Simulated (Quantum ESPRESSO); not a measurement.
# Bands by layer and vacuum level of monolayer T-SnSe2, part 2 of 6

How far below the vacuum do the levels of monolayer T-SnSe2 lie, and where along the normal do they sit?

Quantum ESPRESSO 7.5; DFT, PBEsol, plane waves, ultrasoft GBRV pseudopotentials, scalar-relativistic (the session's first sound run).

So far: The structure; Projected DOS and spectra.

**3. Relaxation**

System of this step: SnSe2. The cell holds 3 atoms: 2 Se and 1 Sn. Its edges and angles: a = 3.811 Å, b = 3.811 Å, c = 18.056 Å, α = 90.0°, β = 90.0°, γ = 120.0°. It derives from SnSe2. How the cell was made: sheets cut from a layered crystal; 1 sheet. Regions: L1, 1 atom (1 Se); L2, 1 atom (1 Sn); L3, 1 atom (1 Se). Vacuum lies along c.

Levels and vacuum steps follow bond lengths, so the atoms are relaxed first. A dispersion term is on.

relax.in

```
&control
  calculation = 'relax'
  prefix = 'pes'
  outdir = './tmp'
  pseudo_dir = './pp'
  tprnfor = .true.
  nstep = 45
  forc_conv_thr = 0.00117
/
&system
  ibrav = 0
  nat = 3
  ntyp = 2
  ecutwfc = 40.0
  ecutrho = 200.0
  occupations = 'smearing'
  nbnd = 21
  smearing = 'fd'
  degauss = 0.00147
  vdw_corr = 'dft-d3'
  dftd3_version = 4
/
&electrons
  conv_thr = 1.8e-08
  mixing_beta = 0.3
  electron_maxstep = 120
  mixing_mode = 'local-TF'
/
&ions
/
ATOMIC_SPECIES
Se 78.9710 se_pbesol_v1.uspp.F.UPF
Sn 118.7100 sn_pbesol_v1.4.uspp.F.UPF
CELL_PARAMETERS angstrom
 3.811000000 0.000000000 0.000000000
 -1.905500000 3.300422814 0.000000000
 0.000000000 0.000000000 18.055728000
ATOMIC_POSITIONS crystal
Se 0.333333333 0.666666667 0.584619352
Sn 0.000000000 0.000000000 0.500000000
Se 0.666666667 0.333333333 0.415380648
K_POINTS automatic
6 6 1 0 0 0
```

The run is started by

```console
> OMP_NUM_THREADS=1 mpirun -n 4 pw.x -nk 4 -in relax.in > relax.out
```

Log:

```text
[banner, memory and clock lines left out]
Program PWSCF v.7.5 starts

          URL

     Message from routine setup:
     using ibrav=0 with symmetry is DISCOURAGED, use correct ibrav instead

     G-vector sticks info

     bravais-lattice index     =            0
     lattice parameter (alat)  =       7.2017  a.u.
     unit-cell volume          =    1532.5693 (a.u.)^3
     number of atoms/cell      =            3
     number of atomic types    =            2
     number of electrons       =        26.00
     number of Kohn-Sham states=           21
     kinetic-energy cutoff     =      40.0000  Ry
     charge density cutoff     =     200.0000  Ry
     scf convergence threshold =      1.8E-08
     mixing beta               =       0.3000
     number of iterations used =            8  local-TF  mixing
     energy convergence thresh.=      1.0E-04
     force convergence thresh. =      1.2E-03
     Exchange-correlation= SLA  PW   PSX  PSC
                           (   1   4  10   8   0   0   0)
     nstep                     =           45

     celldm(1)=   7.201746  celldm(2)=   0.000000  celldm(3)=   0.000000
     celldm(4)=   0.000000  celldm(5)=   0.000000  celldm(6)=   0.000000

     crystal axes: (cart. coord. in units of alat)
               a(1) = (   1.000000   0.000000   0.000000 )
               a(2) = (  -0.500000   0.866025   0.000000 )
               a(3) = (   0.000000   0.000000   4.737793 )

     reciprocal axes: (cart. coord. in units 2 pi/alat)
               b(1) = (  1.000000  0.577350 -0.000000 )
               b(2) = (  0.000000  1.154701  0.000000 )
               b(3) = (  0.000000 -0.000000  0.211069 )

     PseudoPot. # 1 for Se read from file:
     ./pp/se_pbesol_v1.uspp.F.UPF
     Pseudo is Ultrasoft + core correction, Zval =  6.0
     Generated by new atomic code, or converted to UPF format
     Using radial grid of  877 points,  6 beta functions with:
                l(1) =   0
                l(2) =   0
                l(3) =   1
                l(4) =   1
                l(5) =   2
                l(6) =   2
     Q(r) pseudized with  8 coefficients,  rinner =    1.300   1.300   1.300
                                                       1.300   1.300

     PseudoPot. # 2 for Sn read from file:
     ./pp/sn_pbesol_v1.4.uspp.F.UPF
     Pseudo is Ultrasoft + core correction, Zval = 14.0
     Generated by new atomic code, or converted to UPF format
     Using radial grid of  891 points,  6 beta functions with:
                l(1) =   0
                l(2) =   0
                l(3) =   1
                l(4) =   1
                l(5) =   2
                l(6) =   2
     Q(r) pseudized with  8 coefficients,  rinner =    1.350   1.350   1.350
                                                       1.350   1.350

     atomic species   valence    mass     pseudopotential
     Se                6.00    78.97100     Se( 1.00)
     Sn               14.00   118.71000     Sn( 1.00)

     12 Sym. Ops., with inversion, found

   Cartesian axes

     site n.     atom                  positions (alat units)
         1        Se     tau(   1) = (  -0.0000000   0.5773503   2.7698053  )
         2        Sn     tau(   2) = (   0.0000000   0.0000000   2.3688964  )
         3        Se     tau(   3) = (   0.5000000   0.2886751   1.9679874  )

     DFT-D3 Dispersion Correction (3-body terms):
       Reference C6 values for interpolation:

         atom   Coordination number   C6
         Se         0.000           427.35
         Se         0.990           427.57
         Se         1.981           421.05
         Sn         0.000          1255.14
         Sn         0.951          1084.09
         Sn         1.950          1010.83
         Sn         2.926           818.29
         Sn         3.912           672.20

       Values used:

         atom   Coordination number  R0_AB[au]  C6      C8
         Se         3.085            3.332    421.05  29958.36
         Sn         6.484            3.957    672.20  84369.06
         Se         3.085            3.332    421.05  29958.36

         Molecular C6 ( Ry / a.u.^6 ) =      4481.92

     number of k points=     7  Fermi-Dirac smearing, width (Ry)=  0.0015
                       cart. coord. in units 2pi/alat
        k(    1) = (   0.0000000   0.0000000   0.0000000), wk =   0.0555556
        k(    2) = (   0.0000000   0.1924501   0.0000000), wk =   0.3333333
        k(    3) = (   0.0000000   0.3849002   0.0000000), wk =   0.3333333
        k(    4) = (   0.0000000  -0.5773503   0.0000000), wk =   0.1666667
        k(    5) = (   0.1666667   0.2886751   0.0000000), wk =   0.3333333
        k(    6) = (   0.1666667   0.4811252   0.0000000), wk =   0.6666667
        k(    7) = (   0.3333333   0.5773503   0.0000000), wk =   0.1111111

     Dense  grid:    73125 G-vectors     FFT dimensions: (  36,  36, 160)

     Smooth grid:    52511 G-vectors     FFT dimensions: (  30,  30, 144)

     Initial potential from superposition of free atoms

     starting charge      24.9998, renormalised to      26.0000

     negative rho (up, down):  2.250E-04 0.000E+00
     Starting wfcs are   17 randomized atomic wfcs +    4 random wfcs

     per-process dynamical memory:    61.6 Mb

     Self-consistent Calculation

     iteration #  1     ecut=    40.00 Ry     beta= 0.30
     Davidson diagonalization with overlap
     ethr =  1.00E-02,  avg # of iterations =  9.3

     negative rho (up, down):  1.705E-04 0.000E+00

     total energy              =    -245.75205010 Ry
     estimated scf accuracy    <       0.47887163 Ry

     iteration #  2     ecut=    40.00 Ry     beta= 0.30
     Davidson diagonalization with overlap
     ethr =  1.84E-03,  avg # of iterations =  1.3

     negative rho (up, down):  3.018E-04 0.000E+00

     total energy              =    -245.55895084 Ry
     estimated scf accuracy    <       0.30949659 Ry

     iteration #  3     ecut=    40.00 Ry     beta= 0.30
     Davidson diagonalization with overlap
     ethr =  1.19E-03,  avg # of iterations =  3.0

     negative rho (up, down):  2.422E-04 0.000E+00

     total energy              =    -245.63054151 Ry
     estimated scf accuracy    <       0.00794191 Ry

     iteration #  4     ecut=    40.00 Ry     beta= 0.30
     Davidson diagonalization with overlap
     ethr =  3.05E-05,  avg # of iterations =  8.0

     negative rho (up, down):  5.398E-04 0.000E+00

     total energy              =    -245.62950832 Ry
     estimated scf accuracy    <       0.00377736 Ry

     iteration #  5     ecut=    40.00 Ry     beta= 0.30
     Davidson diagonalization with overlap
[...]
k = 0.1667 0.4811 0.0000 (  6561 PWs)   bands (ev):

[...]
k = 0.3333 0.5774 0.0000 (  6561 PWs)   bands (ev):

[...]
4.9233   6.2841   6.9053   6.9053   7.0130

     the Fermi energy is    -1.3968 ev

!    total energy              =    -245.63137762 Ry
[...]
smearing contrib. (-TS)   =      -0.00000000 Ry
     internal energy E=F+TS    =    -245.63137762 Ry

     The total energy is F=E-TS. E is the sum of the following terms:
     one-electron contribution =    -698.61747667 Ry
     hartree contribution      =     356.42732234 Ry
     xc contribution           =    -101.42479579 Ry
     ewald contribution        =     198.02863108 Ry
     DFT-D3 Dispersion         =      -0.04505859 Ry

     convergence has been achieved in   9 iterations

[...]
Forces acting on atoms (cartesian axes, Ry/au):

     atom    1 type  1   force =    -0.00000000    0.00000000    0.00420102
     atom    2 type  2   force =    -0.00000000   -0.00000000    0.00000000
     atom    3 type  1   force =     0.00000000    0.00000000   -0.00420102

     Total force =     0.005941     Total SCF correction =     0.000027
     Energy error            =      5.1E-04 Ry
     Gradient error          =      4.2E-03 Ry/Bohr

     number of scf cycles    =   4
     number of bfgs steps    =   3

     energy             old  =    -245.6308663595 Ry
     energy             new  =    -245.6313776233 Ry

     CASE: energy            _new < energy            _old

     new trust radius        =       0.0201652922 bohr
     new conv_thr            =       0.0000000006 Ry

ATOMIC_POSITIONS (crystal)
Se               0.3333333330        0.6666666670        0.5874319245
Sn               0.0000000000        0.0000000000        0.5000000000
Se               0.6666666670        0.3333333330        0.4125680755

     XML data file
     NEW-OLD atomic charge density approx. for the potential

[...]
per-process dynamical memory:    65.9 Mb

     Self-consistent Calculation

     iteration #  1     ecut=    40.00 Ry     beta= 0.30
[...]
Threshold (ethr) on eigenvalues was too large:
     Diagonalizing with lowered threshold

     Davidson diagonalization with overlap
     ethr =  4.98E-08,  avg # of iterations =  6.3

[...]
total energy              =    -245.63146715 Ry
     estimated scf accuracy    <       0.00001376 Ry

     iteration #  2     ecut=    40.00 Ry     beta= 0.30
     Davidson diagonalization with overlap
     ethr =  5.29E-08,  avg # of iterations =  1.0

     negative rho (up, down):  3.141E-04 0.000E+00

     total energy              =    -245.63146338 Ry
     estimated scf accuracy    <       0.00000834 Ry

     iteration #  3     ecut=    40.00 Ry     beta= 0.30
     Davidson diagonalization with overlap
     ethr =  3.21E-08,  avg # of iterations =  2.0

     negative rho (up, down):  3.085E-04 0.000E+00

     total energy              =    -245.63146446 Ry
     estimated scf accuracy    <       0.00000023 Ry

     iteration #  4     ecut=    40.00 Ry     beta= 0.30
     Davidson diagonalization with overlap
     ethr =  8.75E-10,  avg # of iterations =  5.1

     negative rho (up, down):  3.078E-04 0.000E+00

     total energy              =    -245.63146458 Ry
     estimated scf accuracy    <       0.00000006 Ry

     iteration #  5     ecut=    40.00 Ry     beta= 0.30
     Davidson diagonalization with overlap
     ethr =  2.28E-10,  avg # of iterations =  3.1

     negative rho (up, down):  3.138E-04 0.000E+00

     total energy              =    -245.63146459 Ry
     estimated scf accuracy    <       0.00000004 Ry

     iteration #  6     ecut=    40.00 Ry     beta= 0.30
     Davidson diagonalization with overlap
     ethr =  1.52E-10,  avg # of iterations =  2.0

     negative rho (up, down):  3.211E-04 0.000E+00

     total energy              =    -245.63146459 Ry
     estimated scf accuracy    <       0.00000002 Ry

     iteration #  7     ecut=    40.00 Ry     beta= 0.30
     Davidson diagonalization with overlap
     ethr =  6.98E-11,  avg # of iterations =  3.3

     negative rho (up, down):  3.276E-04 0.000E+00

     total energy              =    -245.63146460 Ry
     estimated scf accuracy    <          3.7E-09 Ry

     iteration #  8     ecut=    40.00 Ry     beta= 0.30
     Davidson diagonalization with overlap
     ethr =  1.44E-11,  avg # of iterations =  3.1

     negative rho (up, down):  3.321E-04 0.000E+00

     End of self-consistent calculation

          k = 0.0000 0.0000 0.0000 (  6591 PWs)   bands (ev):

[...]
2.8192   3.7580   3.9965   4.8029   6.1361

          k = 0.0000 0.1925 0.0000 (  6561 PWs)   bands (ev):

[...]
3.3917   4.1593   4.3312   5.2922   5.5377

          k = 0.0000 0.3849 0.0000 (  6534 PWs)   bands (ev):

[...]
3.9774   4.5113   5.1573   5.6704   6.2582

          k = 0.0000-0.5774 0.0000 (  6560 PWs)   bands (ev):

   -22.9135 -22.8366 -22.8333 -22.7876 -22.7850 -13.8489 -13.4293  -8.8867
    -6.2931  -4.1382  -4.0710  -2.5158  -2.1206  -1.0149   2.2650   3.6371
     3.7741   4.0347   6.8287   6.8880   7.1205

          k = 0.1667 0.2887 0.0000 (  6539 PWs)   bands (ev):

   -22.8853 -22.8469 -22.8208 -22.8098 -22.7946 -14.6596 -13.5644  -7.9525
    -4.9815  -4.6550  -3.2763  -2.7439  -2.2719   0.4580   2.9067   3.3428
     3.8408   4.7758   5.0249   5.5197   5.8871

          k = 0.1667 0.4811 0.0000 (  6561 PWs)   bands (ev):

   -22.8988 -22.8487 -22.8248 -22.7988 -22.7856 -13.9169 -13.3636  -8.7581
    -5.9436  -4.9080  -4.2528  -2.8384  -2.3269  -0.0770   3.1725   3.5493
     4.0918   4.6506   6.1713   6.6889   7.1201

          k = 0.3333 0.5774 0.0000 (  6561 PWs)   bands (ev):

   -22.8755 -22.8755 -22.8086 -22.8086 -22.7884 -13.4538 -13.4538  -9.0133
    -5.5310  -5.5310  -5.1466  -2.6495  -2.6495   0.0848   3.5099   3.5099
     4.8885   6.3208   6.9292   6.9292   7.0254

     the Fermi energy is    -1.3913 ev

!    total energy              =    -245.63146460 Ry
     estimated scf accuracy    <          3.0E-10 Ry
     smearing contrib. (-TS)   =      -0.00000000 Ry
     internal energy E=F+TS    =    -245.63146460 Ry

     The total energy is F=E-TS. E is the sum of the following terms:
     one-electron contribution =    -696.80590978 Ry
     hartree contribution      =     355.52933011 Ry
     xc contribution           =    -101.41317639 Ry
     ewald contribution        =     197.10327726 Ry
     DFT-D3 Dispersion         =      -0.04498581 Ry

     convergence has been achieved in   8 iterations

     negative rho (up, down):  3.321E-04 0.000E+00

     Forces acting on atoms (cartesian axes, Ry/au):

     atom    1 type  1   force =     0.00000000    0.00000000    0.00007305
     atom    2 type  2   force =     0.00000000    0.00000000    0.00000000
     atom    3 type  1   force =     0.00000000   -0.00000000   -0.00007305

     Total force =     0.000103     Total SCF correction =     0.000010
     SCF correction compared to forces is large: reduce conv_thr to get better values
     Energy error            =      8.7E-05 Ry
     Gradient error          =      7.3E-05 Ry/Bohr

     bfgs converged in   5 scf cycles and   4 bfgs steps
     (criteria: energy <  1.0E-04 Ry, force <  1.2E-03 Ry/Bohr)

     End of BFGS Geometry Optimization

     Final energy             =    -245.6314646005 Ry

     File ./tmp/pes.bfgs deleted, as requested
Begin final coordinates

ATOMIC_POSITIONS (crystal)
Se               0.3333333330        0.6666666670        0.5874319245
Sn               0.0000000000        0.0000000000        0.5000000000
Se               0.6666666670        0.3333333330        0.4125680755
End final coordinates

     XML data file, charge density, pseudopotentials, collected wavefunctions

                                        0.00s GPU  (     418 calls)
```

It took 41 s on 4 MPI ranks of AMD EPYC 7R43, shared host.

Step by step:

```csv
step,energy less that of the first step (eV),largest force (eV/Å)
1,0.0000,0.5197
2,-0.0099,0.4077
3,-0.0181,0.2867
4,-0.0250,0.1080
5,-0.0262,0.0019
```

The atoms that moved most (Å):

```csv
atom,dx,dy,dz,length
Se3,0.000,0.000,-0.051,0.051
Se1,0.000,0.000,0.051,0.051
```

The relaxed structure:

```xyz
3
Lattice="3.8110 0.0000 0.0000 -1.9055 3.3004 0.0000 0.0000 0.0000 18.0557" Properties=species:S:1:pos:R:3
Se    0.0000    2.2003   10.6065
Sn    0.0000    0.0000    9.0279
Se    1.9055    1.1001    7.4492
```

This step gave:

| Property | Result |
| --- | --- |
| free energy | -3341.9863 eV |
| Fermi energy | -1.391 eV |
| gap on the k-mesh | 0.7678 eV |

The relaxation ends 8.7 meV an atom lower, with a largest force of 0.0019 eV/Å.

(Continued in part 3 of 6.)

[Logs are printed without paths, hosts, clocks, repeated set-up lines and the standing remarks that a program may print on its own settings, such as how far it seeks lower states.]

[Hosts, paths, dates, database ids (printed as entryN), source tags and the programs' standing remarks are cut or masked in the printed files.]

[Maps of the electrostatic potential energy from the unnamed code leave out the sawtooth potential of an applied field or a dipole correction, so their vacuum need not be flat; work functions include it.]
